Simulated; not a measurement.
# Al3Ga5N8 (Al on 38 % of the Ga sites, one arrangement): spectral function in the small cell's zone, part 4 of 4

How much of the parent's band structure survives the second element in Al3Ga5N8 (Al on 38 % of the Ga sites, one arrangement)?

DFT, PBEsol, plane-wave PAW, default files, scalar-relativistic.

So far, gap on the k-mesh (eV): step 3 (effective bands) 2.67.

The structure was built from a prototype and need not be the compound's stable phase.

### Step 5. Other settings

This step: DFT, PBEsol, plane-wave PAW, default files, scalar-relativistic; changed: basis.ecutwfc = "550 eV", scf.convergence.dr2_threshold = 1e-09.

System of this step: Al3Ga5N8. The cell holds 16 atoms: 3 Al, 5 Ga and 8 N. Cell: a = 5.994 Å, b = 5.994 Å, c = 6.310 Å, α = 105.3°, β = 105.3°, γ = 116.5°. It derives from GaN and AlN. How the cell was made: substitutional alloy; site: Ga; solute: Al; fraction 0.375; sites picked by the rule 'clustered', which a small cell need not show; lattice typed at the start.

Some settings are changed to see whether the read-outs move.

input.yaml reads:

```yaml
crystal:
  lattice:
    - [-3.154875, 0.0, 5.096625]
    - [-3.154875, 0.0, -5.096625]
    - [3.154875, -5.4644037915, 0.0]
  atoms:
    - { symbol: Al, position: [0.4155116759, 0.9198122793, 0.3335463198] }
    - { symbol: Ga, position: [0.4158436453, 0.9195355314, 0.8342078547] }
    - { symbol: Ga, position: [0.9163737836, 0.4153645533, 0.3327376849] }
    - { symbol: Ga, position: [0.9166137086, 0.4159147454, 0.8333067417] }
    - { symbol: Al, position: [0.3328496647, 0.3356822532, 0.1674070856] }
    - { symbol: Al, position: [0.3326509429, 0.3330971207, 0.6661591852] }
    - { symbol: Ga, position: [0.8320723315, 0.8335339451, 0.1672994936] }
    - { symbol: Ga, position: [0.830415031, 0.8342631633, 0.6652374096] }
    - { symbol: "N", position: [0.5945545972, 0.7259556736, 0.3296219838] }
    - { symbol: "N", position: [0.5994670241, 0.7208993003, 0.830531219] }
    - { symbol: "N", position: [0.1144127257, 0.2309446978, 0.3364240145] }
    - { symbol: "N", position: [0.1151605057, 0.2309539124, 0.8364392726] }
    - { symbol: "N", position: [0.5167979761, 0.1460020117, 0.170513323] }
    - { symbol: "N", position: [0.5172678768, 0.1445712733, 0.6607170037] }
    - { symbol: "N", position: [0.0292072227, 0.6489880661, 0.1698400258] }
    - { symbol: "N", position: [0.0208012887, 0.6444814739, 0.6660113829] }
kpoints:
  mp_grid: { grid: [4, 4, 4] }
scf:
  occupations: { method: fermi_dirac, width: 0.02 }
  n_extra_bands: 13
  convergence: { dr2_threshold: 1.0e-09 }
hamiltonian:
  xc: pbesol
  pseudopotentials: { kind: paw }
output:
  forces: true
  stress: true
  eigenstates:
    kpoints:
      - [0.0, 0.0, 0.0]
      - [-0.125, -0.125, 0.0]
      - [-0.25, -0.25, 0.0]
      - [-0.375, -0.375, 0.0]
      - [-0.5, -0.5, 0.0]
      - [-0.4166665, -0.4166665, -0.333333]
      # [... 8 more points ...]
      - [0.0833335, 0.0833335, -0.333333]
      - [0.166667, 0.166667, 0.333334]
    e_range: [-9.0, 7.0]
    unfold: { supercell_matrix: [[-1, 0, 1], [-1, 0, -1], [0, -2, 0]] }
basis:
  ecutwfc: "550 eV"
```

Started as:

```bash
$ dft run input.yaml --threads 8 --pin off --max-ram 12288MiB --backend cpu --events-out ev --progress --plain --runs-dir out
```

Numbers of over 12 decimals in the logs are rounded to 6 here.

The program printed:

```text
[...]
Crystal: 16 atoms, lattice volume = 175.727 Å³
Basis set: ecut = 550 eV, 5123 PW (Γ), exchange–correlation on 96×96×100 points (8 copies of the dense FFT grid, shifted against one another)
Bands: 70, of which v1, the nominal top of the filled ones, is band 57 counted from 1 (56 counted from 0)
Symmetry: 1 space group operations
[...]
k-points: 36 of 64 (time reversal used)
[...]
SCF iter   1: F=—  HF=-23332.150369 eV  |F-HF|=—  |Δ(HF+E_count)|=         —  Δρ=1.17e-2  dr2=2.45e-1  ethr=1.77e-3  ⟨swp⟩=6.2  Hψ=9815  notcnv=0  defer=22
[...]
SCF iter  10: F=-23332.078456 eV  HF=-23332.078456 eV  |F-HF|=1.24e-10  |Δ(HF+E_count)|=  1.96e-10  Δρ=3.74e-7  dr2=2.69e-10  ethr=1.00e-12  ⟨swp⟩=11.3  Hψ=11235  notcnv=0
SCF 1 converged in 10 iterations: F = -23332.078456 eV  dr2 = 2.69e-10
[...]
SCF converged after 10 iterations
Free energy (F): -23332.078456 eV
[...]
Internal energy: -23332.078456 eV  (E = F + TS)
E sigma→0 (E₀):  -23332.078456 eV
Fermi energy:    10.089450 eV
[...]
--- Forces (eV/Å), atoms counted from 1 ---
  atom   1  Al     0.01145113     0.00817719    -0.00401933
  atom   2  Ga     0.00899623     0.00313103     0.02044372
  atom   3  Ga    -0.00710670    -0.00404194     0.00380367
  atom   4  Ga    -0.00797607    -0.00491597     0.00324835
  atom   5  Al    -0.00206840    -0.00275368     0.00128538
  atom   6  Al    -0.01353436    -0.00610411    -0.00990644
  atom   7  Ga    -0.00050205     0.01020422     0.01416337
  atom   8  Ga     0.01019185    -0.00445118     0.01484981
  atom   9  N     -0.00114138    -0.00020575    -0.00743507
  atom  10  N      0.00068237    -0.00047278    -0.01086504
  atom  11  N      0.00041776    -0.00004271    -0.00231876
  atom  12  N     -0.00101991    -0.00002511    -0.00671786
  atom  13  N      0.00159544    -0.00315085    -0.00421242
  atom  14  N      0.00029706     0.00489889    -0.00392577
  atom  15  N     -0.00084579    -0.00319129    -0.00183285
  atom  16  N      0.00056217     0.00294268    -0.00655829
  max |Σ_I F_I| component: 2.47e-6 eV/Å
--- Stress (GPa, compression-positive) ---
        0.397943      -0.070662       0.023881
       -0.070658       0.483529       0.029245
        0.023879       0.029231       1.650257
  P = ⅓ Tr σ = 0.8439 GPa (8.439 kbar)
--- Band table (eV; the first three rows and the last of 36) ---
  k-point 0: bands = [... 53 lower, 7.8730, 8.6679, 8.7001, 8.7544, 11.4229, 13.2292, 13.2948, 13.4237, ... 9 higher]
  k-point 1: bands = [... 53 lower, 7.6934, 7.9717, 8.5812, 8.6229, 12.3662, 13.8888, 13.9536, 13.9831, ... 9 higher]
  k-point 2: bands = [... 53 lower, 8.1296, 8.1849, 8.2086, 8.3686, 13.6071, 13.6588, 14.6420, 14.7262, ... 9 higher]
  k-point 35: bands = [... 53 lower, 7.4919, 7.5062, 7.5245, 7.7096, 14.1796, 14.2730, 14.3790, 14.4462, ... 9 higher]
```

It took 28 s on 8 threads of Arm Neoverse N1, shared host; peak memory 1.3 GiB.

This step gave:

```yaml
free_energy: -23332.0785 eV
fermi_energy: 10.09 eV
symmetry_operations: 1
pressure: 0.8439 GPa
gap_on_the_k_mesh: 2.669 eV
```

A(k,E), total over k along the path and E. Zero: valence-band maximum.

Values in eV⁻¹, 12 rows by 16 columns, each cell a mean:
```
0.03 0.26 0.52 0.32 0.85 0.51 1.27 0.95 0.04 0.03 0.07 0.24 0.46 0.33 0.23 1.95
0.17 0.62 0.99 1.24 0.85 0.22 0.70 0.65 0.32 0.16 0.26 0.99 0.90 0.15 0.87 0.61
0.61 0.34 0.63 0.62 0.42 0.61 0.15 0.19 0.48 0.65 1.14 0.50 0.61 1.33 0.61 0.08
0.24 0.47 0.03 0.03 0.02 0.02 0.02 0.28 0.37 0.53 0.11 0.03 0.04 0.07 0.05 0.02
0.55 0.04 0.02 0.02 0.01 0.01 0.01 0.02 0.39 0.20 0.03 0.02 0.02 0.03 0.02 0.01
0.20 0.09 0.04 0.03 0.02 0.01 0.02 0.06 0.17 0.14 0.08 0.05 0.03 0.03 0.03 0.02
2.61 1.60 1.03 0.61 0.19 0.04 0.32 1.31 2.31 2.58 2.57 1.25 0.27 0.19 0.22 0.27
0.88 1.52 1.01 1.03 1.17 0.40 1.30 1.32 1.14 0.95 0.40 1.65 2.61 2.74 1.81 1.28
0.05 0.33 0.73 0.82 1.05 1.85 0.66 0.53 0.12 0.07 0.60 0.54 0.22 0.15 1.01 0.33
0.03 0.25 0.94 1.06 1.24 0.84 1.24 0.60 0.03 0.03 0.72 0.93 0.81 0.06 0.09 1.25
0.11 0.30 0.77 0.83 0.88 1.49 1.07 0.46 0.13 0.49 0.12 0.09 0.58 0.89 0.71 1.21
0.63 0.47 0.09 0.29 0.17 0.05 0.04 0.30 0.63 0.25 0.03 0.02 0.07 0.56 0.76 0.25
```
Columns: k along the path (Å⁻¹) from 0 to 5.57 (not evenly spaced); rows upwards: E (eV) from -7.37 to 7.89.

Peaks of A(k,E) at the labelled points: for each region the eleven nearest the zero at most, each over 6 % of that point's highest, and the highest may be left out; weight and spread sum the levels within three half widths or 0.3 eV, so near peaks share levels. Peaks of the spectral function, the first 40 of 44 rows:

| point | weight on | E (eV) | A (1/eV) | weight near the peak | rms spread of levels (eV) |
| --- | --- | --- | --- | --- | --- |
| Γ | total | -6.86 | 2.725 | 0.857 | 0.021 |
| Γ | total | -1.78 | 0.53 | 0.162 | 0.07 |
| Γ | total | -0.96 | 5.7 | 1.892 | 0.032 |
| Γ | total | -0.04 | 8.11 | 2.829 | 0.036 |
| Γ | total | 2.68 | 3.097 | 0.97 | 0 |
| Γ | total | 4.5 | 1.107 | 0.392 | 0.071 |
| Γ | total | 5.14 | 1.588 | 0.617 | 0.056 |
| M | total | -4.96 | 2.398 | 0.955 | 0.102 |
| M | total | -4.76 | 1.307 | 0.955 | 0.102 |
| M | total | -4 | 2.825 | 0.949 | 0.075 |
| M | total | -3.44 | 0.56 | 0.189 | 0.135 |
| M | total | -2.56 | 3.317 | 0.986 | 0.002 |
| M | total | -2.12 | 3.054 | 0.946 | 0.026 |
| M | total | -1 | 2.436 | 0.795 | 0.036 |
| M | total | -0.56 | 0.747 | 0.29 | 0.089 |
| M | total | 4.82 | 1.287 | 0.386 | 0.049 |
| M | total | 5.14 | 0.925 | 0.8 | 0.186 |
| M | total | 5.42 | 2.032 | 0.717 | 0.121 |
| K | total | -5.18 | 4.457 | 2.19 | 0.085 |
| K | total | -5.08 | 4.596 | 2.364 | 0.105 |
| K | total | -4.22 | 1.648 | 0.584 | 0.08 |
| K | total | -2.82 | 6.537 | 2.862 | 0.088 |
| K | total | 4.94 | 3.006 | 0.941 | 0 |
| A | total | -3.72 | 2.879 | 1.894 | 0.186 |
| A | total | -3.44 | 3.072 | 1.623 | 0.138 |
| A | total | -0.44 | 7.282 | 3.614 | 0.097 |
| A | total | 4.84 | 4.423 | 1.583 | 0.082 |
| A | total | 5.4 | 0.747 | 0.285 | 0.14 |
| L | total | -6.58 | 2.005 | 0.723 | 0.115 |
| L | total | -6.26 | 2.113 | 1.216 | 0.129 |
| L | total | -6.1 | 2.646 | 1.247 | 0.131 |
| L | total | -1.78 | 9.016 | 3.815 | 0.089 |
| L | total | 4.54 | 3.137 | 1.597 | 0.112 |
| L | total | 4.74 | 2.742 | 1.597 | 0.112 |
| L | total | 5.12 | 1.181 | 0.379 | 0.055 |
| L | total | 7.7 | 1.516 | 0.464 | 0 |
| H | total | -6 | 3.03 | 1.278 | 0.072 |
| H | total | -5.34 | 1.613 | 0.44 | 0 |
| H | total | -4.16 | 5.61 | 1.916 | 0.039 |
| H | total | -1.24 | 4.994 | 1.845 | 0.046 |

Edge weights, by row:

| state (among the solved points) | E (eV) | k1 | k2 | k3 | weight |
| --- | --- | --- | --- | --- | --- |
| valence top | 0 | 0 | 0 | 0 | 0.947 |
| valence top | 0 | 0.5 | 0 | 0.5 | 0.04 |
| conduction bottom | 2.669 | 0 | 0 | 0 | 0.97 |
| conduction bottom | 2.669 | 0.5 | 0 | 0.5 | 0.021 |

Levels are drawn here with a half width of 0.1 eV, so heights of A(k,E) don't compare between steps with other widths.

The two runs compared:

| quantity | this run | base run | difference |
| --- | --- | --- | --- |
| gap on the k-mesh (eV) | 2.6685 | 2.6663 | 0.00226 |

The gap on the k-mesh moves by 0.00 eV at most against the base run, so this change doesn't matter for them.

### Step 6. Summary of results

* least gap of the main run, on its meshes and path: 2.67 eV
* valence top among the solved points: 0.00 eV, weight 0.95 at (0.00, 0.00, 0.00) of the small cell's zone
* conduction bottom among the solved points: 2.67 eV, weight 0.97 at (0.00, 0.00, 0.00) of the small cell's zone
* weight of the stored levels near the edges (6 eV each way at most) held by levels of under half a state: 27 %, in 19.0 levels a point
* strongest listed peak within 13 eV of the zero, at 1486.7 eV: 12.1 eV binding, mostly Ga 3d
* strongest listed peak within 13 eV of the zero, at 21.2 eV: 1.3 eV binding, mostly N 2p

In words: In Al3Ga5N8 (Al on 38 % of the Ga sites, one arrangement), 42 % of the unfolded weight of the stored levels near the edges (6 eV each way at most) lies in levels of weight 0.8 or more, which follow one band of the small cell, and 27 % in levels under 0.5; close or degenerate levels can share a band's weight without a visible splitting, and the cell has a gap of 2.67 eV. At 21.2 eV the valence spectrum has its highest listed peaks within 10.5 eV at 1.3 eV (N 2p), 3.8 eV (N 2p), 4.8 eV (N 2p) and 5.7 eV (N 2p). The shell named is the one with most of the intensity, cross sections included, not always the one with most states there. In the main run, from 1486.7 eV towards hard X-rays the Ga 4s share grows by 26 points, as its cross section falls more slowly with photon energy than those of the shells it gains on. Semilocal functionals put filled localised shells such as Ga 3d too near the top of the filled states. The spectra rest on a 4×4×4 mesh, so closely spaced maxima can be ripples of the mesh. Semilocal Kohn–Sham gaps are too small. Point labels of the unfolded spectra are those of the small cell's ideal zone; band tables of other cells use their own zones, and a strained cell shifts the points a little. One cell of 16 atoms and one direction of each star were sampled; over many such cells the split levels would merge into broadened bands.

[Logs are printed without paths, hosts, clocks, repeated set-up lines and the standing remarks that a program may print on its own settings, such as how far it seeks lower states.]

[Hosts, paths, dates, database ids (printed as entryN), source tags and the programs' standing remarks are cut or masked in the printed files.]

[Maps of the electrostatic potential energy from the program leave out the sawtooth potential of an applied field or a dipole correction, so their vacuum need not be flat; work functions include it.]
